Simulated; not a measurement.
Records of electronic-structure calculations.

```
! title: LaCoPO: parallel and opposed starts
! method: PBE; plane-wave spin-polarised DFT, collinear, PAW, self-consistent single point; PAW set soft_1 (and 2 further levels or steps)
! program: unnamed code
! settings of one run: cutoff 420 eV, 8×8×4 k-mesh, Fermi-Dirac occupations, smearing width 0.05 eV, search for lower states off, start orbitals atoms, PAW set soft 1
! cost: 3 runs, 2.5 min in all on 4 threads of Intel Xeon 6975P-C (Granite Rapids), shared host (the runs of this entry)
! notes: In doubt: warnings of the run leave room for a lower electronic state (in some of the runs), so energies may not be the lowest and differences between runs may mislead. The run is spin-polarised, with a total moment of 1.23 μB a cell. Functional: PBE. Moments collapse or turn in other orders of this system. The cell is a computed entry of a database, at its computed volume; whether it is the phase that this substance takes at low temperature was not checked, so the results belong to this structure alone. The program’s own search for lower states was off in the run that this rests on. This state has no gap, for one spin at least. [rest of the remark cut]
! lowest state found: ferromagnetic (initial ferro ++)
! largest site moment in that state: 0.600 μB
! net moment a cell in that state: 1.23 μB
! next state: non-magnetic, 21.2 meV a magnetic atom higher
CELL_PARAMETERS angstrom
3.99126 0.00000 0.00000
0.00000 3.99126 0.00000
0.00000 0.00000 8.26493
ATOMIC_POSITIONS crystal
La 0.00000 0.50000 0.84687
La 0.50000 0.00000 0.15313
Co 0.50000 0.50000 0.50000
Co 0.00000 0.00000 0.50000
P 0.50000 0.00000 0.61837
P 0.00000 0.50000 0.38163
O 0.00000 0.00000 0.00000
O 0.50000 0.50000 0.00000
```

[Logs and program files are shortened in this print: banners, set-up blocks, solver, clock and traceback lines can be left out without a mark of their own.]

[Logs are printed without paths, hosts, clocks, repeated set-up lines and the standing remarks that a program may print on its own settings, such as how far it seeks lower states.]

[Hosts, paths, dates, database ids (printed as entryN), source tags and the programs' standing remarks are cut or masked in the printed files.]

[Where a cell is said to come from a database of computed structures, the database is the Materials Project.]
